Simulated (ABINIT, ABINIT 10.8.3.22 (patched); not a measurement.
# Be2C (Fm-3m): changed settings of a GW run in ABINIT

Aim: change inputs of a GW run on Be2C (Fm-3m) and see what moves.

Main program and level: ABINIT 10.8.3.22 (patched build); PBE and many-body steps on it, plane waves.

Most raw output is cut from this account.

The database entry behind the starting cell differs from later determinations by our own check (0.1 to 0.3 % short, probably kX units), so it need not match the best structure at ambient conditions.

## (1) The starting structure

The structure is cubic, space group Fm-3m (No. 225). The conventional cell has a = 4.330 Å, b = 4.330 Å, c = 4.330 Å, α = 90.00°, β = 90.00°, γ = 90.00°. Nearest to Be lie 4 C at 1.87 Å. C has 8 Be at 1.87 Å nearest. Farther neighbours are not listed.

The cell and positions come from the Crystallography Open Database and are kept as given unless a step says otherwise.

## (2) Screening, 4×4×4 mesh, 18 bands, screening to 108.8 eV

This step: ABINIT 10.8.3.22 (patched build); RPA screening on PBE, plane waves, norm-conserving pseudopotentials.

The RPA dielectric matrix is built and inverted for each q.

run.abi

```
acell 3*1.0 Angstrom
rprim 
  -0.000000000000 2.165000000000 2.165000000000
  2.165000000000 0.000000000000 2.165000000000
  2.165000000000 2.165000000000 -0.000000000000
ntypat 2
znucl 4 6
natom 3
typat 1 1 2
xred 
  0.250000000000 0.250000000000 0.250000000000
  0.750000000000 0.750000000000 0.750000000000
  0.000000000000 0.000000000000 0.000000000000
pp_dirpath "pseudos"
pseudos "Be.upf, C.upf"
ecut 38
ngkpt 4 4 4
nshiftk 1
shiftk 0 0 0
kptopt 1
chksymbreak 0
istwfk *1
occopt 1
irdwfk 1
optdriver 3
nband 18
ecuteps 4
inclvkb 2
awtr 1
symchi 1
indata_prefix "in"
outdata_prefix "out"
tmpdata_prefix "tmp"
```

Run with:

```console
$ abinit run.abi > log
```

Wall time 3 s (1 MPI rank of Arm Neoverse V2, shared host); peak memory 0.1 GiB.

This step gave:

* ε∞ with local fields, on this mesh, along the program's q direction: 8.228
* the same without local fields: 8.999
* plasma frequency: 28.55 eV
* plane waves in the screening matrix: 59

Local fields lower ε∞ by 9 %. On a Γ-centred mesh this coarse the value itself is usually too large, while a short band sum pulls it down.

## (3) Base

The self-energy is evaluated for the states that the input lists, and the levels follow from it, in one-shot runs by the linearised quasiparticle equation.

This step: G0W0 on PBE, plane waves, norm-conserving pseudopotentials.

run.abi, as its differences from that of step 2:

```diff
@@ -24,8 +24,17 @@
 irdwfk 1
-optdriver 3
+optdriver 4
 nband 18
+gwcalctyp 0
+ecutsigx 38
+symsigma 1
+nkptgw 2
+kptgw 
+  0.0000000000 0.0000000000 0.0000000000
+  0.5000000000 0.5000000000 0.0000000000
+bdgw 
+  4 9
+  5 8
 ecuteps 4
-inclvkb 2
-awtr 1
-symchi 1
+irdscr 1
+ppmodel 1
 indata_prefix "in"
```

Run with:

```console
$ abinit run.abi > log
```

It took 2.1 s on 1 MPI rank; peak memory 0.12 GiB.

This step gave:

```
G0W0 gap on the points computed              : 1.597 eV
starting gap on the mesh                     : 1.174 eV
k of the valence top                         : 0, 0, 0
k of the conduction bottom                   : 0.5, 0.5, 0
Z at the valence top                         : 0.81
Z at the conduction bottom                   : 0.831
least direct G0W0 gap on the computed points : 5.15 eV
```

The gap on the mesh goes from 1.17 eV to 1.60 eV, a correction of +0.42 eV.

## (4) Scissors in G

run.abi, as its differences from that of step 3:

```diff
@@ -39,2 +39,3 @@
 ppmodel 1
+mbpt_sciss 1.0 eV
 indata_prefix "in"
```

Run with:

```console
$ abinit run.abi > log
```

The job ended after 2.1 s (1 MPI rank; peak memory 0.12 GiB).

This step gave:

* G0W0 gap on the points computed: 1.689 eV
* starting gap on the mesh: 1.174 eV
* k of the valence top: 0, 0, 0
* k of the conduction bottom: 0.5, 0.5, 0
* Z at the valence top: 0.812
* Z at the conduction bottom: 0.833
* least direct G0W0 gap on the computed points: 5.247 eV

## (5) Fewer bands in the self-energy

run.abi, as its differences from that of step 4:

```diff
@@ -25,3 +25,3 @@
 optdriver 4
-nband 18
+nband 16
 gwcalctyp 0
@@ -39,3 +39,2 @@
 ppmodel 1
-mbpt_sciss 1.0 eV
 indata_prefix "in"
```

Run with:

```console
$ abinit run.abi > log
```

Elapsed: 2 s, on 1 MPI rank; peak memory 0.12 GiB.

Numbers from this step:

```yaml
g0w0_gap_on_the_points_computed: 1.585 eV
starting_gap_on_the_mesh: 1.174 eV
k_of_the_valence_top: 0, 0, 0
k_of_the_conduction_bottom: 0.5, 0.5, 0
z_at_the_valence_top: 0.812
z_at_the_conduction_bottom: 0.833
least_direct_g0w0_gap_on_the_computed_points: 5.159 eV
```

## (6) No symmetry in the self-energy

run.abi, as its differences from that of step 5:

```diff
@@ -25,6 +25,6 @@
 optdriver 4
-nband 16
+nband 18
 gwcalctyp 0
 ecutsigx 38
-symsigma 1
+symsigma 0
 nkptgw 2
```

Run with:

```console
$ abinit run.abi > log
```

Run time: 5.9 s. Hardware: 1 MPI rank; peak memory 0.13 GiB.

This step gave:

```yaml
g0w0_gap_on_the_points_computed: 1.594 eV
starting_gap_on_the_mesh: 1.174 eV
k_of_the_valence_top: 0, 0, 0
k_of_the_conduction_bottom: 0.5, 0.5, 0
least_direct_g0w0_gap_on_the_computed_points: 5.146 eV
```

Against G0W0 in ABINIT (4×4×4 mesh, 18 bands, screening to 108.8 eV, Godby-Needs plasmon pole), the gap moves by −0.003 eV.

## (7) Broadening of the poles

run.abi, as its differences from that of step 6:

```diff
@@ -28,3 +28,3 @@
 ecutsigx 38
-symsigma 0
+symsigma 1
 nkptgw 2
@@ -39,2 +39,3 @@
 ppmodel 1
+zcut 0.01 eV
 indata_prefix "in"
```

Run with:

```console
$ abinit run.abi > log
```

Wall time 2 s (1 MPI rank); peak memory 0.12 GiB.

This step gave:

```
G0W0 gap on the points computed              : 1.597 eV
starting gap on the mesh                     : 1.174 eV
k of the valence top                         : 0, 0, 0
k of the conduction bottom                   : 0.5, 0.5, 0
least direct G0W0 gap on the computed points : 5.15 eV
```

Against G0W0 in ABINIT (4×4×4 mesh, 18 bands, screening to 108.8 eV, Godby-Needs plasmon pole), the gap moves by +0.000 eV.

## (8) A keyword of another program

run.abi, as its differences from that of step 7:

```diff
@@ -39,3 +39,3 @@
 ppmodel 1
-zcut 0.01 eV
+ENCUTGW 100
 indata_prefix "in"
```

Run with:

```console
$ abinit run.abi > log
```

Run time: 0.18 s. Hardware: 1 MPI rank; peak memory 0.05 GiB.

The run stopped with an error after 0.18 s.

The program's words: Found token: `ENCUTGW` in the input file. This name is not one of the registered input variable names (see Action: check your input file. Perhaps you mistyped the input variable, or specified "img", although this was not permitted for this input variable.

The fault put into this input: a keyword of another program.

## (9) Another k mesh than the file's

run.abi, as its differences from that of step 8:

```diff
@@ -16,3 +16,3 @@
 ecut 38
-ngkpt 4 4 4
+ngkpt 5 5 5
 nshiftk 1
@@ -39,3 +39,2 @@
 ppmodel 1
-ENCUTGW 100
 indata_prefix "in"
```

Run with:

```console
$ abinit run.abi > log
```

Wall time 0.89 s (1 MPI rank); peak memory 0.05 GiB.

The run stopped with an error after 0.89 s.

The program's words: Cannot continue, basic dimensions/parameters reported in the header do not agree with input file. Check consistency between the content of the WFK external file and the input file.

The fault put into this input: another k mesh than the file's.

## (10) Side by side

Times are wall times on 1 MPI rank of Arm Neoverse V2, shared host, good to a factor of about two. A run's time includes the screening step that it read.

```csv
run,mesh,bands,screening cutoff (eV),DFT gap (eV),gap on the mesh (eV),direct (eV),ε∞ used,time
base,4×4×4,18,108.8,1.174,1.597,5.150,8.23,5.1 s
scissors in G,4×4×4,18,108.8,1.174,1.689,5.247,8.23,5.1 s
fewer bands in the self-energy,4×4×4,16,108.8,1.174,1.585,5.159,8.23,5 s
no symmetry in the self-energy,4×4×4,18,108.8,1.174,1.594,5.146,8.23,8.9 s
broadening of the poles,4×4×4,18,108.8,1.174,1.597,5.150,8.23,5.1 s
```

## (11) What came out

| Property | Result |
| --- | --- |
| base | 1.597 eV |
| scissors in G | 1.689 eV |
| fewer bands in the self-energy | 1.585 eV |
| no symmetry in the self-energy | 1.594 eV |
| broadening of the poles | 1.597 eV |
| known limits | not at the basis limit; coarse k mesh |

In words: Scissors in G: +0.092 eV against base (keys changed: mbpt_sciss). Fewer bands in the self-energy: −0.012 eV against base (keys changed: nband). No symmetry in the self-energy: −0.003 eV against base (keys changed: symsigma). Broadening of the poles: no change against base (keys changed: zcut). Bands and cutoff are finite, so the gap is not at the basis limit. The miss can reach some tenths of an eV and take either sign; the mesh is an error of its own. In the G0W0 runs levels were corrected at 2 k points alone, so a gap called «on the mesh» is the least over those, and an edge elsewhere would be missed. The 4×4×4 mesh is coarse for this cell, which bears on the long-range parts of exchange and screening.

[Paths, hosts, dates, memory and timing lines, banners, echoed tables and standing remarks are left out of the program output.]

[Logs are printed without paths, hosts, clocks, repeated set-up lines and the standing remarks that a program may print on its own settings, such as how far it seeks lower states.]

[Runs of the session that timed out or met a known fault of the program may be left out.]

[Hosts, paths, dates, database ids (printed as entryN), source tags and the programs' standing remarks are cut or masked in the printed files.]

[G0W0 gaps are taken among the corrected bands and points alone; a level outside them can change the order at an edge.]

[Where the unnamed code stands beside ABINIT at settings called matched, ABINIT's density can come from a denser mesh and the files from another edition; pairs whose starting gaps differed by over 0.03 eV were left out, so agreement reads better than it is.]
